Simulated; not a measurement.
# Polarisability and absorbance of two-dimensional EuH2O2 (model structure), part 2 of 2

Wanted: the polarisability per area and the absorbance of a EuH2O2 (model structure) sheet. The cell was made here by substitution or stacking, whether or not such a phase is known.

DFT, PBE+U, plane-wave PAW, default files, scalar-relativistic, independent-particle optical response without local fields.

So far: The structure; Relaxation.

### 3. Ground state and bands

First the ground state: is it a metal or has it a gap?

This step: DFT, PBE+U, plane-wave PAW, default files, scalar-relativistic, ground state.

The cell differs from the one that the last finished run ended in (c 32.526 → 19.320 Å).

input.yaml

```yaml
crystal:
  lattice:
    - [3.9179499025, -0.0256604847, 0.0]
    - [1.9817808474, 3.3798719756, 0.0]
    - [0.0, 0.0, 19.32]
  atoms:
    - { symbol: Eu, position: [0.2950841192, 0.3663392408, 0.5], spin: 7.0 }
    - { symbol: O, position: [-0.0382292852, 0.0330241293, 0.5616836109] }
    - { symbol: O, position: [0.6283992307, 0.6996526452, 0.4383163891] }
    - { symbol: H, position: [0.9617582648, 0.0330377895, 0.6117866296] }
    - { symbol: H, position: [0.6283855705, 0.6996650952, 0.3882133704] }
magnetization:
  spin_polarized: true
kpoints:
  mp_grid: { grid: [8, 8, 1] }
  band_path:
    path:
      - [0.0, 0.0, 0.0]
      - [0.33330013, -0.33330013, 0.0]
      - [0.66669987, 0.33330013, 0.0]
      - [0.5, 0.5, 0.0]
      - [0.0, 0.0, 0.0]
    npoints: 15
scf:
  occupations: { method: fermi_dirac, width: 0.05 }
  n_extra_bands: 13
hamiltonian:
  xc: pbe
  pseudopotentials: { kind: paw }
  hubbard: [{ species: Eu, l: f, u_eff: 6 }]
output:
  forces: true
  stress: true
  populations: true
  write_bands: true
```

Started as:

```
> dft run input.yaml --threads 4 --pin off --max-ram 8192MiB --backend cpu --events-out ev --progress --plain --runs-dir out
```

Numbers of over 12 decimals in the logs are rounded to 6 here.

The log of the run:

```text
Warning: at least one further symmetry operation maps every atom of the structure, as the run holds it, onto an atom to within 2.17e-5 (fractional), and is not used: no operation is sought that the atoms, as the run holds them, miss by more than 2.00e-5, twice crystal.symmetry.tolerance (1.0e-5). The run uses 2 unitary operations. The run imposes no operation that its atoms and lattice do not hold. Figures that only  [...]
[...]
Crystal: 5 atoms, lattice volume = 256.821 Å³
Basis set: ecut = 420 eV, 5081 PW (Γ), exchange–correlation on 54×54×270 points (8 copies of the dense FFT grid, shifted against one another)
Bands: 29, of which v1, the nominal top of the filled ones, is band 16 counted from 1 (15 counted from 0)
Symmetry: 2 space group operations
k-points: 21 of 64 (time reversal used)
[...]
SCF iter   1: F=—  HF=-9939.061286 eV  |F-HF|=—  |Δ(HF+E_count)|=         —  Δρ=4.44e-2 (↑4.44e-2 ↓3.72e-2)  dr2=1.67e1  dr2_m=6.20e-1  M=7.000 μB ∫|m|=7.037 μB  β_m=0.30  ethr=3.10e-3  ⟨swp⟩=6.9  Hψ=6246  notcnv=0  defer=9
[...]
SCF iter   1: F=—  HF=-9936.747033 eV  |F-HF|=—  |Δ(HF+E_count)|=         —  Δρ=9.18e-5 (↑9.18e-5 ↓4.60e-5)  dr2=2.76e-5  dr2_m=6.01e-6  M=7.000 μB ∫|m|=7.099 μB  ethr=1.08e-7  ⟨swp⟩=3.6  Hψ=10886  notcnv=0
iteration 1: the SCF starts in the orbital order of the open f shells that the search before it chose, by its bands or by converging an SCF in each of two, with that order's moments; no other order was found more than 0.2 meV higher (one found slightly lower counts as degenerate)
[...]
SCF iter   2: F=—  HF=-9936.747070 eV  |F-HF|=—  |Δ(HF+E_count)|=         —  Δρ=9.34e-5 (↑9.34e-5 ↓2.94e-5)  dr2=4.13e-5  dr2_m=3.18e-6  M=7.000 μB ∫|m|=7.099 μB  β_m=0.30  ethr=8.90e-8  ⟨swp⟩=2.3  Hψ=2038  notcnv=0
[...]
SCF iter   5: F=-9936.747051 eV  HF=-9936.747051 eV  |F-HF|=1.47e-8  |Δ(HF+E_count)|=   4.14e-8  Δρ=2.20e-6 (↑2.16e-6 ↓2.20e-6)  dr2=9.67e-9  dr2_m=7.40e-9  M=7.000 μB ∫|m|=7.099 μB  ethr=3.23e-10  ⟨swp⟩=7.4  Hψ=6542  notcnv=0
SCF 1 converged in 5 iterations: F = -9936.747051 eV  dr2 = 9.67e-9
[...]
NSCF: frozen V_eff on 61 k-points
SCF converged after 12 iterations (7 of them in the search for the orbital order of the open f shells)
Magnetization: 7.0000 μB (19.0000 up, 12.0000 down)
Absolute magnetization: 7.0994 μB (∫|ρ↑−ρ↓|, with the PAW one-centre terms)
[...]
Per-site moments (μB) at R_I (Å): [(6.769385, 1.054619), (-0.010940, 0.399296), (-0.010940, 0.399296), (0.000311343, 0.399296), (0.000311343, 0.399296)]
Free energy (F): -9936.747051 eV
[...]
Internal energy: -9936.747051 eV  (E = F + TS)
E sigma→0 (E₀):  -9936.747051 eV
Entropy (-TS):   -0.000000 eV (-0.000 meV/atom)
Fermi energy:    0.335672 eV
[...]
--- Forces (eV/Å), atoms counted from 1 ---
  atom   1  Eu    -0.00000507     0.00000892    -0.00000000
  atom   2  O      0.00002904     0.00003919    -0.00005610
  atom   3  O     -0.00004853    -0.00000491     0.00005610
  atom   4  H      0.00001114    -0.00002227     0.00011347
  atom   5  H      0.00001344    -0.00002097    -0.00011347
  max |Σ_I F_I| component: 4.92e-8 eV/Å
--- Stress (GPa, compression-positive) ---
       -0.001204      -0.001176       0.000055
       -0.001176       0.000196       0.000031
        0.000055       0.000031      -0.000945
  P = ⅓ Tr σ = -0.0007 GPa (-0.007 kbar)
--- Band table (eV; the first three rows and the last of 42) ---
  k-point 0 ↑: bands = [... 12 lower, -0.8658, -0.7506, -0.7506, -0.6173, -0.5089, -0.3389, -0.3388, 0.8957, ... 9 higher]
  k-point 1 ↑: bands = [... 12 lower, -0.8474, -0.7536, -0.7528, -0.6254, -0.5158, -0.4170, -0.3782, 1.1897, ... 9 higher]
  k-point 2 ↑: bands = [... 12 lower, -0.8096, -0.7635, -0.7620, -0.6570, -0.5901, -0.5012, -0.4417, 1.8892, ... 9 higher]
  k-point 20 ↓: bands = [... 12 lower, 3.7739, 4.0418, 4.0576, 4.3020, 4.7070, 5.6467, 5.7571, 6.2690, ... 9 higher]
Occupation matrices written to <dir>
--- Löwdin populations: 5 sites ---
  site symbol       q [e]    m [muB]
     0     Eu     16.2009     7.0292
     1      O      6.6985    -0.0194
     2      O      6.6985    -0.0194
     3      H      0.6306     0.0009
     4      H      0.6306     0.0009
  spilling = 0.004540 (of n_electrons = 31.000000)
```

It took 13 s on 4 threads of Intel Xeon 6975P-C (Granite Rapids), shared host; peak memory 1 GiB; 49 s of CPU time.

This step gave:

```
free energy            : -9936.7471 eV
Fermi energy           : 0.3357 eV
gap by band count      : 1.235 eV
magnetization          : 7.000 μB
absolute magnetization : 7.099 μB
site moments           : 6.769, -0.01094, -0.01094, 3.11e-4, 3.11e-4 μB
electrons              : 31
symmetry operations    : 2
gap on the path        : 1.235 eV
```

There is a gap, 1.23 eV on the path, so no carriers' term is needed.

Both spins together. The electronic bands at the labelled points (eV, zero at the Fermi level; v1 is the highest filled band, c1 the lowest empty one):

| point | v4 | v3 | v2 | v1 | c1 | c2 | c3 | c4 |
| --- | --- | --- | --- | --- | --- | --- | --- | --- |
| Γ | -0.95 | -0.84 | -0.68 | -0.67 | 0.56 | 0.67 | 1.10 | 1.15 |
| 0.53 of the way | -1.01 | -0.93 | -0.89 | -0.83 | 1.98 | 2.06 | 2.17 | 2.22 |
| X | -1.05 | -1.05 | -1.01 | -0.89 | 3.60 | 3.86 | 3.86 | 4.07 |
| 0.53 of the way | -1.07 | -1.05 | -0.84 | -0.80 | 2.84 | 3.44 | 3.52 | 3.67 |
| A1 | -1.05 | -1.05 | -1.01 | -0.89 | 3.60 | 3.86 | 3.86 | 4.07 |
| 0.53 of the way | -1.07 | -1.06 | -0.89 | -0.86 | 3.15 | 3.61 | 3.70 | 3.77 |
| Y | -1.07 | -1.05 | -0.84 | -0.80 | 2.83 | 3.44 | 3.52 | 3.67 |
| 0.53 of the way | -0.99 | -0.91 | -0.83 | -0.77 | 1.45 | 1.53 | 1.70 | 1.75 |
| Γ | -0.95 | -0.84 | -0.68 | -0.67 | 0.56 | 0.67 | 1.10 | 1.15 |

### 4. Spectrum

With the density converged, the vertical transitions are summed over the zone.

This step: DFT, PBE+U, plane-wave PAW, default files, scalar-relativistic, independent-particle optical response without local fields.

input.yaml, the sections that differ from step 3:

```yaml
kpoints:
  mp_grid: { grid: [8, 8, 1] }
scf:
  occupations: { method: gaussian, width: 0.02 }
output:
  optics:
    e_range: [0, 12]
    de: 0.05
    sigma: 0.1
    nscf_kmesh: { grid: [12, 12, 1] }
    bands: { spectra_wanted_up_to: 12 }
# crystal, magnetization, hamiltonian: as in step 3
```

The log of the run:

```text
[...]
Crystal: 5 atoms, lattice volume = 256.821 Å³
Basis set: ecut = 420 eV, 5081 PW (Γ)
Bands: 29, of which v1, the nominal top of the filled ones, is band 16 counted from 1 (15 counted from 0)
Symmetry: 2 space group operations
k-points: 21 of 64 (time reversal used)
[...]
SCF iter   1: F=—  HF=-9939.215249 eV  |F-HF|=—  |Δ(HF+E_count)|=         —  Δρ=4.45e-2 (↑4.45e-2 ↓3.72e-2)  dr2=1.67e1  dr2_m=6.24e-1  M=7.000 μB ∫|m|=7.037 μB  β_m=0.30  ethr=3.10e-3  ⟨swp⟩=6.5  Hψ=6062  notcnv=0  defer=5
[...]
SCF iter   9: F=-9936.747230 eV  HF=-9936.747230 eV  |F-HF|=1.27e-11  |Δ(HF+E_count)|=  7.82e-11  Δρ=1.55e-8 (↑1.55e-8 ↓9.36e-9)  dr2=5.66e-13  dr2_m=2.18e-13  M=7.000 μB ∫|m|=7.099 μB  ethr=1.00e-12  ⟨swp⟩=3.7  Hψ=3888  notcnv=0
SCF 1 converged in 9 iterations: F = -9936.747230 eV  dr2 = 5.66e-13
[...]
output.optics: what the bands over the 61 summed would add to eps1, eps2 and the energy-loss function is held between a lower and an upper bound (9 Lanczos steps). eps1, eps2 and their loss function (loss_summed_bands) are given on every row as the summed bands alone make them. Along an axis, on a row where the two bounds hold the loss function to about 1 % of the greater of itself and 0.5 % of |1/eps|, its cell (loss_completed) is given, with the completed eps1 and eps2 that it is formed of (a cell that is left empty reads nan in the table and null in the record). The two bounds hold it so along every axis on all 241 rows up to 12.000 eV. [rest of the remark cut]
SCF converged after 16 iterations (7 of them in the search for the orbital order of the open f shells)
Magnetization: 7.0000 μB (19.0000 up, 12.0000 down)
Absolute magnetization: 7.0995 μB (∫|ρ↑−ρ↓|, with the PAW one-centre terms)
[...]
Per-site moments (μB) at R_I (Å): [(6.769391, 1.054619), (-0.010946, 0.399296), (-0.010946, 0.399296), (0.000313506, 0.399296), (0.000313506, 0.399296)]
Free energy (F): -9936.747230 eV
[...]
Internal energy: -9936.747230 eV  (E = F + TS)
E sigma→0 (E₀):  -9936.747230 eV
Fermi energy:    0.279088 eV
[...]
--- Band table (eV; the first three rows and the last of 42) ---
  k-point 0 ↑: bands = [... 12 lower, -0.8658, -0.7506, -0.7506, -0.6173, -0.5089, -0.3389, -0.3388, 0.8968, ... 9 higher]
  k-point 1 ↑: bands = [... 12 lower, -0.8474, -0.7536, -0.7528, -0.6254, -0.5159, -0.4171, -0.3783, 1.1908, ... 9 higher]
  k-point 2 ↑: bands = [... 12 lower, -0.8096, -0.7635, -0.7620, -0.6570, -0.5902, -0.5012, -0.4417, 1.8905, ... 9 higher]
  k-point 20 ↓: bands = [... 12 lower, 3.7741, 4.0428, 4.0587, 4.3018, 4.7064, 5.6008, 5.7153, 6.2535, ... 9 higher]
Occupation matrices written to <dir>
```

It took 51 s on 4 threads; peak memory 2.2 GiB; 3.2 min of CPU time.

Read-outs, printed or worked out from the files:

```
magnetization                                         : 7 μB
site moments                                          : 6.769, -0.01095, -0.01095, 3.14e-4, 3.14e-4 μB
static polarisability along x                         : 0.9007 Å
onset (0.5 % absorbance, or the direct gap if higher) : 3.565 eV
strongest absorbance peak                             : 11.23 eV
peak absorbance                                       : 9.139 %
least direct gap on the mesh                          : 1.236 eV
bands summed                                          : 61
spectra valid up to                                   : 16.50 eV
program's estimate of the k-sum error in Im epsilon   : 0.13 %
electrons in the f-sum                                : 14.23
```

The absorbance of the free sheet, E ∥ x or y has structure finer than the step of the table below, so its rows give means over 0.25 eV, whole bins alone (the curve runs from 0 to 12 eV). Peaks (eV: height): 4.200: 2.55, 7.950: 5.70, 11.250: 9.10, 11.700: 7.75.

Table of absorbance of the free sheet, E ∥ x or y by photon energy; means over each step:

photon energy (eV), absorbance of the free sheet, E ∥ x or y (%) and a bar:
```
     0.75       0.00 
     1.00       0.00 
     1.25       0.06 
     1.50       0.08 
     1.75       0.06 
     2.00       0.07 
     2.25       0.09 
     2.50       0.10 
     2.75       0.11 
     3.00       0.11 
     3.25       0.13 
     3.50       0.35 #
     3.75       1.01 ###
     4.00       2.18 #######
     4.25       2.49 #########
     4.50       2.13 #######
     4.75       1.99 #######
     5.00       1.85 ######
     5.25       1.79 ######
     5.50       1.63 ######
     5.75       1.51 #####
     6.00       1.46 #####
     6.25       1.79 ######
     6.50       2.16 #######
     6.75       2.98 ##########
     7.00       3.73 #############
     7.25       4.05 ##############
     7.50       4.10 ##############
     7.75       4.87 #################
     8.00       5.48 ###################
     8.25       4.69 ################
     8.50       3.72 #############
     8.75       3.29 ###########
     9.00       3.18 ###########
     9.25       3.55 ############
     9.50       3.72 #############
     9.75       4.15 ##############
    10.00       5.20 ##################
    10.25       5.03 #################
    10.50       6.12 #####################
    10.75       6.29 ######################
    11.00       7.85 ###########################
    11.25       8.71 ##############################
    11.50       6.86 ########################
    11.75       7.05 ########################
```

The Im polarisability per area, E ∥ x or y has structure finer than the step of the table below, so its rows give means over 0.5 eV, whole bins alone (the curve runs from 0 to 12 eV). Peaks (eV: height): 4.20: 0.980, 7.95: 1.19, 11.20: 1.40, 11.70: 1.13.

Table of Im polarisability per area, E ∥ x or y by photon energy; means over each step:

| photon energy (eV) | Im polarisability per area, E ∥ x or y (Å) |
| --- | --- |
| 0.5 | 0 |
| 1.0 | 0.0121 |
| 1.5 | 0.0841 |
| 2.0 | 0.0543 |
| 2.5 | 0.0627 |
| 3.0 | 0.0597 |
| 3.5 | 0.184 |
| 4.0 | 0.801 |
| 4.5 | 0.786 |
| 5.0 | 0.594 |
| 5.5 | 0.478 |
| 6.0 | 0.400 |
| 6.5 | 0.562 |
| 7.0 | 0.845 |
| 7.5 | 0.930 |
| 8.0 | 1.09 |
| 8.5 | 0.730 |
| 9.0 | 0.590 |
| 9.5 | 0.639 |
| 10.0 | 0.814 |
| 10.5 | 0.931 |
| 11.0 | 1.21 |
| 11.5 | 1.10 |

Re polarisability per area, E ∥ x or y against photon energy:

| photon energy (eV) | Re polarisability per area, E ∥ x or y (Å) |
| --- | --- |
| 0.0 | 0.901 |
| 0.5 | 0.909 |
| 1.0 | 0.950 |
| 1.5 | 0.906 |
| 2.0 | 0.958 |
| 2.5 | 0.994 |
| 3.0 | 1.09 |
| 3.5 | 1.41 |
| 4.0 | 1.36 |
| 4.5 | 0.724 |
| 5.0 | 0.679 |
| 5.5 | 0.679 |
| 6.0 | 0.807 |
| 6.5 | 1.01 |
| 7.0 | 0.922 |
| 7.5 | 0.745 |
| 8.0 | 0.403 |
| 8.5 | 0.214 |
| 9.0 | 0.421 |
| 9.5 | 0.470 |
| 10.0 | 0.496 |
| 10.5 | 0.448 |
| 11.0 | 0.368 |
| 11.5 | -0.182 |
| 12.0 | -0.312 |

### 5. Outcome

| Item | Value |
| --- | --- |
| gap on the path | 1.23 eV |
| static polarisability along x | 0.901 Å |
| onset (0.5 % absorbance, or the direct gap if higher) | 3.56 eV |
| strongest absorbance peak | 11.2 eV |
| peak absorbance | 9.14 % |

What this shows: At this level (PBE+U, independent particles) the EuH2O2 sheet has a static in-plane polarisability of 0.90 Å and absorbs 0.1 % of green light at normal incidence. The absorbance passes 0.5 % only at 3.56 eV, 2.33 eV above the least direct gap: the lowest transitions are weak or forbidden for this polarisation, or few states take part. In the base run the highest peak of the absorbance is 9.1 % of normally incident light, at 11.23 eV (E ∥ x, up to 12 eV). Excitons and phonon-assisted transitions are missing, and so are local fields. In the base run ε includes the program's bounded estimate of what the bands above those summed add. Spin-orbit coupling is left out although heavy atoms are present. The magnetic state comes from one start and need not be the lowest. In the base run the cell is 19.3 Å high, and the in-plane polarisability is (ε − 1) times that height over 4π; a run in another cell uses its own height.

[Logs are printed without paths, hosts, clocks, repeated set-up lines and the standing remarks that a program may print on its own settings, such as how far it seeks lower states.]

[Hosts, paths, dates, database ids (printed as entryN), source tags and the programs' standing remarks are cut or masked in the printed files.]
